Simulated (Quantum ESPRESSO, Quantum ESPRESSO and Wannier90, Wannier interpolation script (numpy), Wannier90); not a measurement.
# Ag: Hall response at cheaper and tighter settings

Aim: repeat the whole chain for Ag with tighter settings, and see what each step buys.

Main program and level: Quantum ESPRESSO and Wannier90; PBE, plane waves, spinors with spin–orbit coupling; Wannier interpolation.

**1. Starting point**

Symmetry: Fm-3m, No. 225, cubic system. Conventional cell: a = 4.085 Å, b = 4.085 Å, c = 4.085 Å, α = 90.00°, β = 90.00°, γ = 90.00°. Nearest to Ag lie 12 Ag at 2.89 Å.

The cell is taken from the Crystallography Open Database. 

**2. Self-consistent run, Quantum ESPRESSO**

A spin Hall current needs spin–orbit coupling here, so the states are spinors from the start. The run fixes the density and the energy scale for the windows of the Wannier step.

Input file scf.in:

```
&control
  calculation = 'scf', prefix = 'w', outdir = './tmp', pseudo_dir = './pseudo'
/
&system
  ibrav = 0, nat = 1, ntyp = 1
  ecutwfc = 62
  occupations = 'smearing', smearing = 'fd', degauss = 0.003675
  nbnd = 29
  noncolin = .true., lspinorb = .true.
/
&electrons
  conv_thr = 1e-09, mixing_beta = 0.4, mixing_mode = 'plain', electron_maxstep = 100
/
CELL_PARAMETERS angstrom
 0.00000000 2.04275000 2.04275000
 2.04275000 0.00000000 2.04275000
 2.04275000 2.04275000 0.00000000
ATOMIC_SPECIES
 Ag 1.0 Ag.upf
ATOMIC_POSITIONS crystal
 Ag 0.00000000 0.00000000 0.00000000
K_POINTS automatic
 7 7 7 0 0 0
```

Run with:

```sh
$ OMP_NUM_THREADS=1 mpirun -n 4 pw.x -nk 4 -in scf.in > scf.out
```

Log:

```text
[excerpt: banner, timings and solver notes left out]
Program PWSCF v.7.5 starts
     bravais-lattice index     =            0
     lattice parameter (alat)  =       5.4592  a.u.
     unit-cell volume          =     115.0462 (a.u.)^3
     number of atoms/cell      =            1
     number of atomic types    =            1
     number of electrons       =        19.00
     number of Kohn-Sham states=           29
[...]
Called by electrons:
     Called by c_bands:
     Called by *egterg:
     Called by h_psi:
                                        0.00s GPU  (     201 calls)
     General routines
     Parallel routines
=------------------------------------------------------------------------------=
   JOB DONE.
=------------------------------------------------------------------------------=
=------------------------------------------------------------------------------=
   JOB DONE.
=------------------------------------------------------------------------------=
[key lines of the parts left out:]
!    total energy              =    -309.99406880 Ry
the Fermi energy is    17.8373 ev
convergence has been achieved in  11 iterations
```

Wall time 5.3 s (4 MPI ranks of Arm Neoverse V2, shared host).

Numbers from this step:

| Property | Result |
| --- | --- |
| Fermi energy | 17.84 eV |

The run, held to time reversal, converged; its Fermi energy lies at 17.84 eV on this program's zero.

**3. States on the Wannier mesh**

This interface needs every point of a uniform mesh, without symmetry, and many empty states for the outer window.

Input file nscf.in:

```
&control
  calculation = 'nscf', prefix = 'w', outdir = './tmp', pseudo_dir = './pseudo', verbosity = 'low'
/
&system
  ibrav = 0, nat = 1, ntyp = 1
  ecutwfc = 62
  occupations = 'smearing', smearing = 'fd', degauss = 0.003675
  nbnd = 46
  noncolin = .true., lspinorb = .true.
  nosym = .true., noinv = .true.
/
&electrons
  conv_thr = 1e-09, mixing_beta = 0.4, mixing_mode = 'plain', electron_maxstep = 100, diago_full_acc = .true.
/
CELL_PARAMETERS angstrom
 0.00000000 2.04275000 2.04275000
 2.04275000 0.00000000 2.04275000
 2.04275000 2.04275000 0.00000000
ATOMIC_SPECIES
 Ag 1.0 Ag.upf
ATOMIC_POSITIONS crystal
 Ag 0.00000000 0.00000000 0.00000000
K_POINTS crystal
125
 0.0000000000 0.0000000000 0.0000000000 0.00800000
 0.0000000000 0.0000000000 0.2000000000 0.00800000
 0.0000000000 0.0000000000 0.4000000000 0.00800000
 ... (the rest of the uniform mesh)
```

Run with:

```sh
$ OMP_NUM_THREADS=1 mpirun -n 4 pw.x -nk 4 -in nscf.in > nscf.out
```

Log:

```text
[excerpt: banner, timings and solver notes left out]
[banner, memory and clock lines left out]
     bravais-lattice index     =            0
     lattice parameter (alat)  =       5.4592  a.u.
     unit-cell volume          =     115.0462 (a.u.)^3
     number of atoms/cell      =            1
     number of atomic types    =            1
     number of electrons       =        19.00
     number of Kohn-Sham states=           46
     kinetic-energy cutoff     =      62.0000  Ry
     charge density cutoff     =     248.0000  Ry
[...]
Dense  grid:     7631 G-vectors     FFT dimensions: (  27,  27,  27)
     The potential is recalculated from file :
     ./tmp/w.save/charge-density
     Starting wfcs are   20 randomized atomic wfcs +   26 random wfcs
     Band Structure Calculation
     End of band structure calculation
     Number of k-points >= 100: set verbosity='high' to print the bands.
     the Fermi energy is    17.0905 ev
     (compare with:    17.8373 eV, computed in scf)
     XML data file, pseudopotentials, collected wavefunctions
                                        0.00s GPU  (     874 calls)
                                        0.00s GPU  (     874 calls)
```

Run time: 26 s. Hardware: 4 MPI ranks; 1.7 min of CPU time.

**4. The interface to Wannier90**

Overlaps between neighbouring points give spreads and the position operator; the spin matrices serve the spin current.

Input file pw2wan.in:

```
&inputpp
  outdir = './tmp', prefix = 'w', seedname = 'w'
  write_mmn = .true., write_amn = .true., write_spn = .true., spn_formatted = .true.
/
```

Run with:

```sh
$ OMP_NUM_THREADS=1 mpirun -n 4 pw2wannier90.x -in pw2wan.in > pw2wannier90.out
```

Log:

```text
[excerpt: banner, timings and solver notes left out]
[banner, memory and clock lines left out]
     Reading nscf_save data
     ./tmp/w.save/
     IMPORTANT: XC functional enforced from input :
     Exchange-correlation= PBE
                           (   1   4   3   4   0   0   0)
     Any further DFT definition will be discarded
     Please, verify this is what you really want
     Reading collected, re-writing distributed wavefunctions
      Spin CASE ( non-collinear )
  Wannier mode is: standalone
  -----------------
  *** Reading nnkp
  -----------------
[...]
0.000000    0.000000    0.000000  1  1  1    1.000000
[... cut ...]
  *** Compute  A projections
  Number of local k points =      125
  AMN calculated
  ---------------
  *** Compute  M
  ---------------
  Number of local k points =      125
  MMN calculated
  ------------------
  *** Compute  Spin
  ------------------
  Number of local k points =      125
  SPIN calculated
  *** Orbital terms are not computed
  *** SHC terms are not computed
  ----------------
  *** Write bands
  ----------------
  *** Plot info is not printed
  *** Parity info is not printed
  ------------
  *** Stop pp
  ------------
     Internal routines:
     Internal routines:
```

It took 9.8 s on 4 MPI ranks.

**5. Wannier90**

The subspace is chosen for smoothness across the zone with the frozen states kept; with no localisation steps the functions are the projections of the trial orbitals on that subspace.

Input file w.win:

```
num_wann = 18
num_bands = 38
exclude_bands = 1-8
dis_win_max = 51.85
dis_froz_max = 19.84
dis_num_iter = 100
dis_conv_tol = 1e-7
dis_mix_ratio = 0.8
num_iter = 0
conv_tol = 1e-6
conv_window = 4
num_print_cycles = 50
guiding_centres = true
spinors = true
spn_formatted = true
write_u_matrices = true
begin projections
f=0.000000,0.000000,0.000000:s;p;d
end projections
begin unit_cell_cart
ang
 0.00000000 2.04275000 2.04275000
 2.04275000 0.00000000 2.04275000
 2.04275000 2.04275000 0.00000000
end unit_cell_cart
begin atoms_frac
Ag 0.00000000 0.00000000 0.00000000
end atoms_frac
mp_grid = 5 5 5
begin kpoints
 0.0000000000 0.0000000000 0.0000000000
 0.0000000000 0.0000000000 0.2000000000
 0.0000000000 0.0000000000 0.4000000000
 ... (the rest of the uniform mesh)
end kpoints
```

Run with:

```sh
$ OMP_NUM_THREADS=1 mpirun -n 4 wannier90.x w > wannier90.out
```

Log:

```text
[excerpt: banners, tables of k-points and intermediate centres left out]
                                    SYSTEM
                                    ------
                              Lattice Vectors (Ang)
                    a_1     0.000000   2.042750   2.042750
                    a_2     2.042750   0.000000   2.042750
                    a_3     2.042750   2.042750   0.000000
                   Unit Cell Volume:      17.04809  (Ang^3)
                        Reciprocal-Space Vectors (Ang^-1)
                    b_1    -1.537923   1.537923   1.537923
[...]
 All done: wannier90 exiting
```

Numbers from this step:

```yaml
gauge_invariant_spread: 13.31 Å²
diagonal_spread: 2.24e-4 Å²
off_diagonal_spread: 9.930 Å²
total_spread: 23.24 Å²
```

Interpolated by postw90 (geninterp) along a path through the zone, the model misses the run's bands near the Fermi energy by 250 meV r.m.s. (498 meV at most).

**6. Interpolation on dense meshes**

The spin Berry curvature peaks sharply where spin–orbit coupling splits states near the Fermi energy, so the sum is repeated on finer meshes, and a temperature smooths the occupation step.

A script takes Wannier90's subspace and gauge as they are, with no iterations of its own, and reads the exact spin matrices. Pairs of states closer than 0.02 eV are damped in the spin and orbital sums (the key broadening serves the optics alone). Meshes are rounded to multiples of the Wannier mesh, and the results are averaged over the point group, which imposes its zeros and equalities. The key l_leaves_out drops the listed p shells from the orbital operator. 

Input file berry.in:

```
seed = w
model = wannier90
reduce_mesh = true
fermi_energy = 17.83729
temperature = 300
threads = 4
electrons = 11
meshes = 40 40 40  90 90 90  135 135 135
outer_window = 9.47 51.85
frozen_window = 9.47 19.84
l_leaves_out = 2  # p shells of the metals
broadening = 0.1
```

Run with:

```sh
$ python berry.py berry.in
```

Log:

```text
Wannier interpolation of Berry-phase quantities

 bands 38, functions 18, k-points 125 (5 5 5), neighbours 8
 states in the outer window: 28 to 34; frozen: 10 to 12
 subspace: Omega_I = 13.3140 A^2 [...]; least singular value of the projections 2.27e-01; [...]; share on the trial orbitals 0.9914
 total spread 23.2443 A^2
   n      centre (A)                     spread (A^2)
   1    0.0000    0.0000    0.0000     1.9378
   2    0.0000    0.0000    0.0000     1.9378
   3    0.0000    0.0000    0.0000     2.1390
   4    0.0000    0.0000    0.0000     2.1390
   5    0.0000    0.0000    0.0000     2.1390
   6    0.0000    0.0000    0.0000     2.1390
[...]
sums are averaged over 96 operations of the point group (48 with time reversal)
 Fermi level of the model for 11 electrons at 300 K: 17.5066 eV (-331 meV from the typed one)
 model ready after 2 s

 anomalous Hall conductivity at the Fermi level (S/cm)
   mesh            T = 0: yz          zx          xy    |  T: yz          zx          xy       seconds   points summed
   40   40   40          0.0         0.0         0.0  |         0.0         0.0         0.0       7.7     64000
   90   90   90          0.0         0.0         0.0  |         0.0         0.0         0.0       3.1     24375
  135  135  135          0.0         0.0         0.0  |         0.0         0.0         0.0       8.6     70000
 mesh 40 40 40: spin Hall z:xy x:yz y:zx      55.4      55.4      55.4; orbital      69.2      69.2      69.2; Nernst   0.000   0.000   0.000
 mesh 90 90 90: spin Hall z:xy x:yz y:zx      55.4      55.4      55.4; orbital      69.1      69.1      69.1; Nernst   0.000   0.000   0.000
 mesh 135 135 135: spin Hall z:xy x:yz y:zx      55.4      55.4      55.4; orbital      69.0      69.0      69.0; Nernst   0.000   0.000   0.000
 largest part removed by the averaging on the shifted mesh 40 40 40 (noise of model and mesh): ahc 0, shc 0, ohc 1

 at the Fermi level, T = 300 K: states below 11.000, density of states 0.265 /eV a cell
[...]
plasma energies xx yy zz (eV):    9.303    9.303    9.303
[...]
spin Hall conductivity ((hbar/e) S/cm); rows current, columns field
   x         0.0        0.0        0.0
             0.0        0.0       55.4
             0.0      -55.4        0.0
   y         0.0        0.0      -55.4
             0.0        0.0        0.0
            55.4        0.0        0.0
   z         0.0       55.4        0.0
           -55.4        0.0        0.0
             0.0        0.0        0.0
 orbital (atom-centred) Hall conductivity ((hbar/e) S/cm); rows current, columns field
   x         0.0        0.0        0.0
             0.0        0.0       69.0
             0.0      -69.0        0.0
   y         0.0        0.0      -69.0
             0.0        0.0        0.0
            69.0        0.0        0.0
   z         0.0       69.0        0.0
           -69.0        0.0        0.0
             0.0        0.0        0.0
[...]
done after 22 s
```

The job ended after 22 s (4 threads; peak memory 0.18 GiB; 84 s of CPU time).

The model misses the run's bands near the Fermi energy by more than 50 meV r.m.s. or 400 meV, so its sums are not taken as properties.

Numbers from this step:

| Item | Value |
| --- | --- |
| least singular value of the projections | 0.2272 |
| miss along the path near the Fermi energy, r.m.s. | 0.2495 eV |
| miss along the path near the Fermi energy, largest | 0.4977 eV |

**7. SCF on spinors, Quantum ESPRESSO**

The chain is run anew with the cutoff, the self-consistent mesh, the Wannier mesh and the top of the frozen window raised together, so their effects aren't told apart.

scf.in, as its differences from that of step 2:

```diff
@@ -5,3 +5,3 @@
   ibrav = 0, nat = 1, ntyp = 1
-  ecutwfc = 62
+  ecutwfc = 70
   occupations = 'smearing', smearing = 'fd', degauss = 0.003675
@@ -22,2 +22,2 @@
 K_POINTS automatic
- 7 7 7 0 0 0
+ 9 9 9 0 0 0
```

Run with:

```sh
$ OMP_NUM_THREADS=1 mpirun -n 4 pw.x -nk 4 -in scf.in > scf.out
```

Log:

```text
[excerpt: banner, timings and solver notes left out]
[banner, memory and clock lines left out]
     bravais-lattice index     =            0
     lattice parameter (alat)  =       5.4592  a.u.
     unit-cell volume          =     115.0462 (a.u.)^3
     number of atoms/cell      =            1
     number of atomic types    =            1
     number of electrons       =        19.00
     number of Kohn-Sham states=           29
[...]
The total energy is F=E-TS. E is the sum of the following terms:
     one-electron contribution =    -120.20175313 Ry
     hartree contribution      =      70.91725592 Ry
     xc contribution           =     -46.33991273 Ry
     ewald contribution        =    -214.38253174 Ry
     convergence has been achieved in  14 iterations
     XML data file, charge density, pseudopotentials, collected wavefunctions
                                        0.00s GPU  (     445 calls)
                                        0.00s GPU  (     445 calls)
[key lines of the parts left out:]
!    total energy              =    -310.00700184 Ry
the Fermi energy is    17.7581 ev
```

The job ended after 13 s (4 MPI ranks).

Numbers from this step:

- Fermi energy: 17.76 eV

The run, held to time reversal, converged; its Fermi energy lies at 17.76 eV on this program's zero.

Against the run before, the free energy moves by -176 meV an atom.

**8. Wannier90**

Wannier90 is run for this member, with no localisation steps.

w.win, as its differences from that of step 5:

```diff
@@ -3,4 +3,4 @@
 exclude_bands = 1-8
-dis_win_max = 51.85
-dis_froz_max = 19.84
+dis_win_max = 51.84
+dis_froz_max = 20.76
 dis_num_iter = 100
@@ -28,7 +28,7 @@
 end atoms_frac
-mp_grid = 5 5 5
+mp_grid = 6 6 6
 begin kpoints
  0.0000000000 0.0000000000 0.0000000000
- 0.0000000000 0.0000000000 0.2000000000
- 0.0000000000 0.0000000000 0.4000000000
+ 0.0000000000 0.0000000000 0.1666666667
+ 0.0000000000 0.0000000000 0.3333333333
  ... (the rest of the uniform mesh)
```

Run with:

```sh
$ OMP_NUM_THREADS=1 mpirun -n 4 wannier90.x w > wannier90.out
```

Log:

```text
[excerpt: banners, tables of k-points and intermediate centres left out]
                                    SYSTEM
                                    ------
                              Lattice Vectors (Ang)
                    a_1     0.000000   2.042750   2.042750
                    a_2     2.042750   0.000000   2.042750
                    a_3     2.042750   2.042750   0.000000
                   Unit Cell Volume:      17.04809  (Ang^3)
                        Reciprocal-Space Vectors (Ang^-1)
                    b_1    -1.537923   1.537923   1.537923
[...]
 All done: wannier90 exiting
```

Numbers from this step:

| Item | Value |
| --- | --- |
| gauge-invariant spread | 13.83 Å² |
| diagonal spread | 2.14e-4 Å² |
| off-diagonal spread | 10.52 Å² |
| total spread | 24.35 Å² |

Interpolated by postw90 (geninterp) along a path through the zone, the model misses the run's bands near the Fermi energy by 66 meV r.m.s. (130 meV at most).

**9. Sums over the zone**

The same sums are made on Wannier90's model.

Input file berry.in:

```
seed = w
model = wannier90
reduce_mesh = true
fermi_energy = 17.75808
temperature = 300
threads = 4
electrons = 11
meshes = 42 42 42  90 90 90  132 132 132
outer_window = 9.47 51.84
frozen_window = 9.47 20.76
l_leaves_out = 2  # p shells of the metals
broadening = 0.1
```

Run with:

```sh
$ python berry.py berry.in
```

Log:

```text
Wannier interpolation of Berry-phase quantities

 bands 38, functions 18, k-points 216 (6 6 6), neighbours 8
 states in the outer window: 24 to 36; frozen: 10 to 12
 subspace: Omega_I = 13.8342 A^2 [...]; least singular value of the projections 2.26e-01; [...]; share on the trial orbitals 0.9906
 total spread 24.3513 A^2
   n      centre (A)                     spread (A^2)
   1    0.0000    0.0000    0.0000     2.0559
   2    0.0000    0.0000    0.0000     2.0559
   3    0.0000    0.0000    0.0000     2.2709
   4    0.0000    0.0000    0.0000     2.2709
   5    0.0000    0.0000    0.0000     2.2710
   6    0.0000    0.0000    0.0000     2.2710
[...]
sums are averaged over 96 operations of the point group (48 with time reversal)
 Fermi level of the model for 11 electrons at 300 K: 17.4953 eV (-263 meV from the typed one)
 model ready after 3 s

 anomalous Hall conductivity at the Fermi level (S/cm)
   mesh            T = 0: yz          zx          xy    |  T: yz          zx          xy       seconds   points summed
   42   42   42          0.0         0.0         0.0  |         0.0         0.0         0.0       9.5     74088
   90   90   90          0.0         0.0         0.0  |         0.0         0.0         0.0       3.4     25920
  132  132  132          0.0         0.0         0.0  |         0.0         0.0         0.0       9.1     70848
 mesh 42 42 42: spin Hall z:xy x:yz y:zx      56.7      56.7      56.7; orbital      77.1      77.1      77.1; Nernst   0.000   0.000   0.000
 mesh 90 90 90: spin Hall z:xy x:yz y:zx      56.7      56.7      56.7; orbital      77.1      77.1      77.1; Nernst   0.000   0.000   0.000
 mesh 132 132 132: spin Hall z:xy x:yz y:zx      56.7      56.7      56.7; orbital      76.9      76.9      76.9; Nernst   0.000   0.000   0.000
 largest part removed by the averaging on the shifted mesh 42 42 42 (noise of model and mesh): ahc 0, shc 0, ohc 1

 at the Fermi level, T = 300 K: states below 11.000, density of states 0.270 /eV a cell
[...]
plasma energies xx yy zz (eV):    9.014    9.014    9.014
[...]
spin Hall conductivity ((hbar/e) S/cm); rows current, columns field
   x         0.0        0.0        0.0
             0.0        0.0       56.7
             0.0      -56.7        0.0
   y         0.0        0.0      -56.7
             0.0        0.0        0.0
            56.7        0.0        0.0
   z         0.0       56.7        0.0
           -56.7        0.0        0.0
             0.0        0.0        0.0
 orbital (atom-centred) Hall conductivity ((hbar/e) S/cm); rows current, columns field
   x         0.0        0.0        0.0
             0.0        0.0       76.9
             0.0      -76.9        0.0
   y         0.0        0.0      -76.9
             0.0        0.0        0.0
            76.9        0.0        0.0
   z         0.0       76.9        0.0
           -76.9        0.0        0.0
             0.0        0.0        0.0
[...]
done after 25 s
```

It took 25 s on 4 threads; peak memory 0.26 GiB.

The model misses the run's bands near the Fermi energy by more than 50 meV r.m.s. or 400 meV, so its sums are not taken as properties.

Numbers from this step:

```
least singular value of the projections            : 0.2256
miss along the path near the Fermi energy, r.m.s.  : 0.0663 eV
miss along the path near the Fermi energy, largest : 0.1304 eV
```

(Continued in part 2 of 2.)

[Logs and program files are shortened in this print: banners, set-up blocks, solver, clock and traceback lines can be left out without a mark of their own.]

[Logs are printed without paths, hosts, clocks, repeated set-up lines and the standing remarks that a program may print on its own settings, such as how far it seeks lower states.]

[Hosts, paths, dates, database ids (printed as entryN), source tags and the programs' standing remarks are cut or masked in the printed files.]

[Where a cell is said to come from a database of computed structures, the database is the Materials Project.]

[Lattice constants of own cells that a recipe calls measured were typed without a cited source.]
